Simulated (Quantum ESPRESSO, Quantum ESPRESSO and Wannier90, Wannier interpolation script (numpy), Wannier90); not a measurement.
# Strain and the Hall conductivities of Hf

How sensitive is the Hall response of Hf to the lattice?

Calculated with Quantum ESPRESSO and Wannier90; PBE, plane waves, spinors with spin–orbit coupling; Wannier interpolation.

### Step 1. The starting structure

It takes space group P6_3/mmc (No. 194, hexagonal). The conventional cell has a = 3.197 Å, b = 3.197 Å, c = 5.058 Å, α = 90.00°, β = 90.00°, γ = 120.00°. Nearest to Hf lie 12 Hf at 3.13 to 3.20 Å.

The cell is taken from the Crystallography Open Database. 

### Step 2. Self-consistent run, Quantum ESPRESSO

A spin Hall current needs spin–orbit coupling here, so the states are spinors from the start. The run fixes the density and the energy scale for the windows of the Wannier step.

Input file scf.in:

```
&control
  calculation = 'scf', prefix = 'w', outdir = './tmp', pseudo_dir = './pseudo'
/
&system
  ibrav = 0, nat = 2, ntyp = 1
  ecutwfc = 49
  occupations = 'smearing', smearing = 'fd', degauss = 0.003675
  nbnd = 55
  noncolin = .true., lspinorb = .true.
/
&electrons
  conv_thr = 1e-09, mixing_beta = 0.4, mixing_mode = 'plain', electron_maxstep = 100
/
CELL_PARAMETERS angstrom
 3.19670000 0.00000000 0.00000000
 -1.59835000 2.76842341 0.00000000
 0.00000000 0.00000000 5.05780000
ATOMIC_SPECIES
 Hf 1.0 Hf.upf
ATOMIC_POSITIONS crystal
 Hf 0.33333333 0.66666667 0.25000000
 Hf 0.66666667 0.33333333 0.75000000
K_POINTS automatic
 8 8 4 0 0 0
```

Command:

```
$ OMP_NUM_THREADS=1 mpirun -n 4 pw.x -nk 4 -in scf.in > scf.out
```

Log:

```text
[excerpt: banner, timings and solver notes left out]
Program PWSCF v.7.5 starts
     bravais-lattice index     =            0
     lattice parameter (alat)  =       6.0409  a.u.
     unit-cell volume          =     302.0596 (a.u.)^3
     number of atoms/cell      =            2
     number of atomic types    =            1
     number of electrons       =        24.00
     number of Kohn-Sham states=           55
[...]
Called by electrons:
     Called by c_bands:
     Called by *egterg:
     Called by h_psi:
                                        0.00s GPU  (     317 calls)
     General routines
     Parallel routines
=------------------------------------------------------------------------------=
   JOB DONE.
=------------------------------------------------------------------------------=
=------------------------------------------------------------------------------=
   JOB DONE.
=------------------------------------------------------------------------------=
[key lines of the parts left out:]
!    total energy              =    -226.14422977 Ry
the Fermi energy is    14.6137 ev
convergence has been achieved in   8 iterations
```

The job ended after 31 s (4 MPI ranks of Arm Neoverse V1, shared host).

This step gave:

```yaml
fermi_energy: 14.61 eV
```

The run, held to time reversal, converged; its Fermi energy lies at 14.61 eV on this program's zero.

### Step 3. Non-self-consistent run

This interface needs every point of a uniform mesh, without symmetry, and many empty states for the outer window.

Input file nscf.in:

```
&control
  calculation = 'nscf', prefix = 'w', outdir = './tmp', pseudo_dir = './pseudo', verbosity = 'low'
/
&system
  ibrav = 0, nat = 2, ntyp = 1
  ecutwfc = 49
  occupations = 'smearing', smearing = 'fd', degauss = 0.003675
  nbnd = 90
  noncolin = .true., lspinorb = .true.
  nosym = .true., noinv = .true.
/
&electrons
  conv_thr = 1e-09, mixing_beta = 0.4, mixing_mode = 'plain', electron_maxstep = 100, diago_full_acc = .true.
/
CELL_PARAMETERS angstrom
 3.19670000 0.00000000 0.00000000
 -1.59835000 2.76842341 0.00000000
 0.00000000 0.00000000 5.05780000
ATOMIC_SPECIES
 Hf 1.0 Hf.upf
ATOMIC_POSITIONS crystal
 Hf 0.33333333 0.66666667 0.25000000
 Hf 0.66666667 0.33333333 0.75000000
K_POINTS crystal
75
 0.0000000000 0.0000000000 0.0000000000 0.01333333
 0.0000000000 0.0000000000 0.3333333333 0.01333333
 0.0000000000 0.0000000000 0.6666666667 0.01333333
 ... (the rest of the uniform mesh)
```

Command:

```
$ OMP_NUM_THREADS=1 mpirun -n 4 pw.x -nk 4 -in nscf.in > nscf.out
```

Log:

```text
[excerpt: banner, timings and solver notes left out]
[banner, memory and clock lines left out]
     bravais-lattice index     =            0
     lattice parameter (alat)  =       6.0409  a.u.
     unit-cell volume          =     302.0596 (a.u.)^3
     number of atoms/cell      =            2
     number of atomic types    =            1
     number of electrons       =        24.00
     number of Kohn-Sham states=           90
     kinetic-energy cutoff     =      49.0000  Ry
     charge density cutoff     =     196.0000  Ry
[...]
34.7472  34.7472  34.9236  34.9236  37.1338  37.1338  37.8100  37.8100
    38.5288  38.5288  38.9493  38.9493  40.8596  40.8596  41.6408  41.6408
    42.3736  42.3736  44.0988  44.0988  44.2573  44.2573  45.1257  45.1257
    46.0440  46.0440  47.6428  47.6428  49.7427  49.7427  49.8790  49.8790
    51.3574  51.3574
     the Fermi energy is    14.5573 ev
     (compare with:    14.6137 eV, computed in scf)
     XML data file, pseudopotentials, collected wavefunctions
                                        0.00s GPU  (     905 calls)
                                        0.00s GPU  (     905 calls)
```

Run time: 2.1 min. Hardware: 4 MPI ranks; 8.5 min of CPU time.

### Step 4. Overlaps, projections and spin matrices

Overlaps between neighbouring points give spreads and the position operator; the spin matrices serve the spin current.

Input file pw2wan.in:

```
&inputpp
  outdir = './tmp', prefix = 'w', seedname = 'w'
  write_mmn = .true., write_amn = .true., write_spn = .true., spn_formatted = .true.
/
```

Command:

```
$ OMP_NUM_THREADS=1 mpirun -n 4 pw2wannier90.x -in pw2wan.in > pw2wannier90.out
```

Log:

```text
[excerpt: banner, timings and solver notes left out]
[banner, memory and clock lines left out]
     Reading nscf_save data
     ./tmp/w.save/
     IMPORTANT: XC functional enforced from input :
     Exchange-correlation= PBE
                           (   1   4   3   4   0   0   0)
     Any further DFT definition will be discarded
     Please, verify this is what you really want
     Reading collected, re-writing distributed wavefunctions
      Spin CASE ( non-collinear )
  Wannier mode is: standalone
  -----------------
  *** Reading nnkp
  -----------------
[...]
-0.000005    0.577353    0.395549  1  1  1    1.000000
[... cut ...]
  *** Compute  A projections
  Number of local k points =       75
  AMN calculated
  ---------------
  *** Compute  M
  ---------------
  Number of local k points =       75
  MMN calculated
  ------------------
  *** Compute  Spin
  ------------------
  Number of local k points =       75
  SPIN calculated
  *** Orbital terms are not computed
  *** SHC terms are not computed
  ----------------
  *** Write bands
  ----------------
  *** Plot info is not printed
  *** Parity info is not printed
  ------------
  *** Stop pp
  ------------
     Internal routines:
     Internal routines:
```

Elapsed: 26 s, on 4 MPI ranks.

### Step 5. Wannier90

The subspace is chosen for smoothness across the zone with the frozen states kept; with no localisation steps the functions are the projections of the trial orbitals on that subspace.

Input file w.win:

```
num_wann = 36
num_bands = 74
exclude_bands = 1-16
dis_win_max = 49.4
dis_froz_max = 17.61
dis_num_iter = 100
dis_conv_tol = 1e-7
dis_mix_ratio = 0.8
num_iter = 0
conv_tol = 1e-6
conv_window = 4
num_print_cycles = 50
guiding_centres = true
spinors = true
spn_formatted = true
write_u_matrices = true
begin projections
f=0.333333,0.666667,0.250000:s;p;d
f=0.666667,0.333333,0.750000:s;p;d
end projections
begin unit_cell_cart
ang
 3.19670000 0.00000000 0.00000000
 -1.59835000 2.76842341 0.00000000
 0.00000000 0.00000000 5.05780000
end unit_cell_cart
begin atoms_frac
Hf 0.33333333 0.66666667 0.25000000
Hf 0.66666667 0.33333333 0.75000000
end atoms_frac
mp_grid = 5 5 3
begin kpoints
 0.0000000000 0.0000000000 0.0000000000
 0.0000000000 0.0000000000 0.3333333333
 0.0000000000 0.0000000000 0.6666666667
 ... (the rest of the uniform mesh)
end kpoints
```

Command:

```
$ OMP_NUM_THREADS=1 mpirun -n 4 wannier90.x w > wannier90.out
```

Log:

```text
[excerpt: banners, tables of k-points and intermediate centres left out]
                                    SYSTEM
                                    ------
                              Lattice Vectors (Ang)
                    a_1     3.196700   0.000000   0.000000
                    a_2    -1.598350   2.768423   0.000000
                    a_3     0.000000   0.000000   5.057800
                   Unit Cell Volume:      44.76062  (Ang^3)
                        Reciprocal-Space Vectors (Ang^-1)
                    b_1     1.965522   1.134795  -0.000000
[...]
 All done: wannier90 exiting
```

Wannier90's subspace iteration was stopped at its cap, which is common practice; the check of the interpolation is the first test of the model.

Numbers from this step:

```yaml
gauge_invariant_spread: 40.07 Å²
diagonal_spread: 0.03323 Å²
off_diagonal_spread: 27.78 Å²
total_spread: 67.88 Å²
```

Interpolated by postw90 (geninterp) along a path through the zone, the model misses the run's bands near the Fermi energy by 28 meV r.m.s. (104 meV at most).

### Step 6. Interpolation on dense meshes

The spin Berry curvature peaks sharply where spin–orbit coupling splits states near the Fermi energy, so the sum is repeated on finer meshes, and a temperature smooths the occupation step.

A script takes Wannier90's subspace and gauge as they are, with no iterations of its own, and reads the exact spin matrices. Pairs of states closer than 0.02 eV are damped in the spin and orbital sums (the key broadening serves the optics alone). Meshes are rounded to multiples of the Wannier mesh, and the results are averaged over the point group, which imposes its zeros and equalities. 

Input file berry.in:

```
seed = w
model = wannier90
reduce_mesh = true
fermi_energy = 14.61366
temperature = 300
threads = 4
electrons = 8
meshes = 30 30 18  60 60 36  90 90 54
outer_window = 7.05 49.4
frozen_window = 7.05 17.61
broadening = 0.2
```

Command:

```
$ python berry.py berry.in
```

Log:

```text
Wannier interpolation of Berry-phase quantities

 bands 74, functions 36, k-points 75 (5 5 3), neighbours 8
 states in the outer window: 68 to 72; frozen: 14 to 20
 subspace: Omega_I = 40.0680 A^2 [...]; least singular value of the projections 3.89e-02; [...]; share on the trial orbitals 0.9626
 total spread 67.8845 A^2
   n      centre (A)                     spread (A^2)
   1    0.0000    1.8456    1.2645     2.3317
   2    0.0000    1.8456    1.2645     2.3317
   3    0.0000    1.8456    1.2644     2.7040
   4    0.0000    1.8456    1.2644     2.7040
   5    0.0000    1.8724    1.2645     2.6077
   6    0.0000    1.8724    1.2645     2.6077
[...]
sums are averaged over 48 operations of the point group (24 with time reversal)
 Fermi level of the model for 8 electrons at 300 K: 14.6196 eV (+6 meV from the typed one)
 model ready after 7 s

 anomalous Hall conductivity at the Fermi level (S/cm)
   mesh            T = 0: yz          zx          xy    |  T: yz          zx          xy       seconds   points summed
   30   30   18          0.0         0.0         0.0  |         0.0         0.0         0.0      12.1     16200
   60   60   36          0.0         0.0         0.0  |         0.0         0.0         0.0       7.6      9975
   90   90   54          0.0         0.0         0.0  |         0.0         0.0         0.0      20.2     27750
 mesh 30 30 18: spin Hall z:xy x:yz y:zx    -374.2     -82.4     124.3; orbital    2682.7    4762.6    4166.8; Nernst   0.000   0.000   0.000
 mesh 60 60 36: spin Hall z:xy x:yz y:zx    -374.7     -79.6     125.8; orbital    2680.2    4761.8    4165.6; Nernst   0.000   0.000   0.000
 mesh 90 90 54: spin Hall z:xy x:yz y:zx    -374.5     -77.4     125.8; orbital    2680.0    4762.1    4165.7; Nernst   0.000   0.000   0.000
 largest part removed by the averaging on the shifted mesh 30 30 18 (noise of model and mesh): ahc 0, shc 1, ohc 5

 at the Fermi level, T = 300 K: states below 8.000, density of states 1.499 /eV a cell
[...]
plasma energies xx yy zz (eV):    3.927    3.927    4.040
[...]
spin Hall conductivity ((hbar/e) S/cm); rows current, columns field
   x         0.0        0.0        0.0
             0.0        0.0      -77.4
             0.0     -125.8        0.0
   y         0.0        0.0       77.4
             0.0        0.0        0.0
           125.8        0.0        0.0
   z         0.0     -374.5        0.0
           374.5        0.0        0.0
             0.0        0.0        0.0
 orbital (atom-centred) Hall conductivity ((hbar/e) S/cm); rows current, columns field
   x         0.0        0.0        0.0
             0.0        0.0     4762.1
             0.0    -4165.7        0.0
   y         0.0        0.0    -4762.1
             0.0        0.0        0.0
          4165.7        0.0        0.0
   z         0.0     2680.0        0.0
         -2680.0        0.0        0.0
             0.0        0.0        0.0
[...]
done after 47 s
```

Elapsed: 47 s, on 4 threads; peak memory 0.42 GiB; 3 min of CPU time.

The model follows the run's bands within 1.5 eV of the Fermi energy to 28 meV r.m.s. and 104 meV at worst, inside the 50 and 400 meV that were set as limits.

On the meshes from coarse to fine the spin Hall component z:xy at 300 K reads -374, -375 and -374 (hbar/e) S/cm. The last step changes it by under 1 %, so at the Fermi energy the sum has settled for this model.

T = 300 K, mesh [90, 90, 54]. Table of spin Hall conductivity by shift of the Fermi energy, zero at the neutral filling; values in (hbar/e) S/cm:

```tsv
shift of the Fermi energy (eV)	z:xy	x:yz	y:zx
-1.50	856	582	500
-1.35	1247	681	612
-1.20	766	453	409
-1.05	547	247	229
-0.95	512	168	180
-0.80	436	-11.5	148
-0.65	50.6	163	213
-0.50	-29.2	607	640
-0.35	-220	330	350
-0.20	-517	94.5	132
-0.05	-467	-33.9	112
0.00	-374	-77.4	126
0.05	-255	-127	158
0.20	161	-277	326
0.35	295	-333	176
0.50	82.3	-400	-118
0.65	-153	-486	-360
0.80	-624	-635	-513
0.95	-1094	-872	-648
1.05	-1049	-1112	-1020
1.20	-1127	-1177	-1208
1.35	-1061	-1056	-1130
1.50	-812	-973	-895
```

### Step 7. SCF on spinors, Quantum ESPRESSO

The cell is changed (volume strain -0.060, counted from the unstrained cell), and the chain is run anew.

The cell differs from the one that the last finished run ended in (a 3.197 → 3.131 Å, b 3.197 → 3.131 Å, c 5.058 → 4.955 Å).

scf.in, as its differences from that of step 2:

```diff
@@ -14,5 +14,5 @@
 CELL_PARAMETERS angstrom
- 3.19670000 0.00000000 0.00000000
- -1.59835000 2.76842341 0.00000000
- 0.00000000 0.00000000 5.05780000
+ 3.13144291 0.00000000 0.00000000
+ -1.56572146 2.71190911 0.00000000
+ 0.00000000 0.00000000 4.95455062
 ATOMIC_SPECIES
```

Command:

```
$ OMP_NUM_THREADS=1 mpirun -n 4 pw.x -nk 4 -in scf.in > scf.out
```

Log:

```text
[excerpt: banner, timings and solver notes left out]
[banner, memory and clock lines left out]
     bravais-lattice index     =            0
     lattice parameter (alat)  =       5.9176  a.u.
     unit-cell volume          =     283.9360 (a.u.)^3
     number of atoms/cell      =            2
     number of atomic types    =            1
     number of electrons       =        24.00
     number of Kohn-Sham states=           55
[...]
The total energy is F=E-TS. E is the sum of the following terms:
     one-electron contribution =     -36.58358096 Ry
     hartree contribution      =      27.17229278 Ry
     xc contribution           =     -57.30327631 Ry
     ewald contribution        =    -159.42382727 Ry
     convergence has been achieved in   8 iterations
     XML data file, charge density, pseudopotentials, collected wavefunctions
                                        0.00s GPU  (     305 calls)
                                        0.00s GPU  (     305 calls)
[key lines of the parts left out:]
!    total energy              =    -226.13908747 Ry
the Fermi energy is    15.7013 ev
```

The job ended after 30 s (4 MPI ranks).

Read from the output:

```yaml
fermi_energy: 15.70 eV
```

The run, held to time reversal, converged; its Fermi energy lies at 15.70 eV on this program's zero.

### Step 8. Wannier90

Wannier90 is run for this member, with no localisation steps.

w.win, as its differences from that of step 5:

```diff
@@ -3,4 +3,4 @@
 exclude_bands = 1-16
-dis_win_max = 49.4
-dis_froz_max = 17.61
+dis_win_max = 51.88
+dis_froz_max = 18.7
 dis_num_iter = 100
@@ -22,5 +22,5 @@
 ang
- 3.19670000 0.00000000 0.00000000
- -1.59835000 2.76842341 0.00000000
- 0.00000000 0.00000000 5.05780000
+ 3.13144291 0.00000000 0.00000000
+ -1.56572146 2.71190911 0.00000000
+ 0.00000000 0.00000000 4.95455062
 end unit_cell_cart
```

Command:

```
$ OMP_NUM_THREADS=1 mpirun -n 4 wannier90.x w > wannier90.out
```

Log:

```text
[excerpt: banners, tables of k-points and intermediate centres left out]
                                    SYSTEM
                                    ------
                              Lattice Vectors (Ang)
                    a_1     3.131443   0.000000   0.000000
                    a_2    -1.565721   2.711909   0.000000
                    a_3     0.000000   0.000000   4.954551
                   Unit Cell Volume:      42.07498  (Ang^3)
                        Reciprocal-Space Vectors (Ang^-1)
                    b_1     2.006482   1.158443  -0.000000
[...]
 All done: wannier90 exiting
```

Wannier90's subspace iteration was stopped at its cap, which is common practice; the check of the interpolation is the first test of the model.

This step gave:

```yaml
gauge_invariant_spread: 39.52 Å²
diagonal_spread: 0.04045 Å²
off_diagonal_spread: 27.23 Å²
total_spread: 66.79 Å²
```

Interpolated by postw90 (geninterp) along a path through the zone, the model misses the run's bands near the Fermi energy by 30 meV r.m.s. (107 meV at most).

[end of part 1 of 2]

[Logs and program files are shortened in this print: banners, set-up blocks, solver, clock and traceback lines can be left out without a mark of their own.]

[Logs are printed without paths, hosts, clocks, repeated set-up lines and the standing remarks that a program may print on its own settings, such as how far it seeks lower states.]

[Hosts, paths, dates, database ids (printed as entryN), source tags and the programs' standing remarks are cut or masked in the printed files.]

[Where a cell is said to come from a database of computed structures, the database is the Materials Project.]

[Lattice constants of own cells that a recipe calls measured were typed without a cited source.]
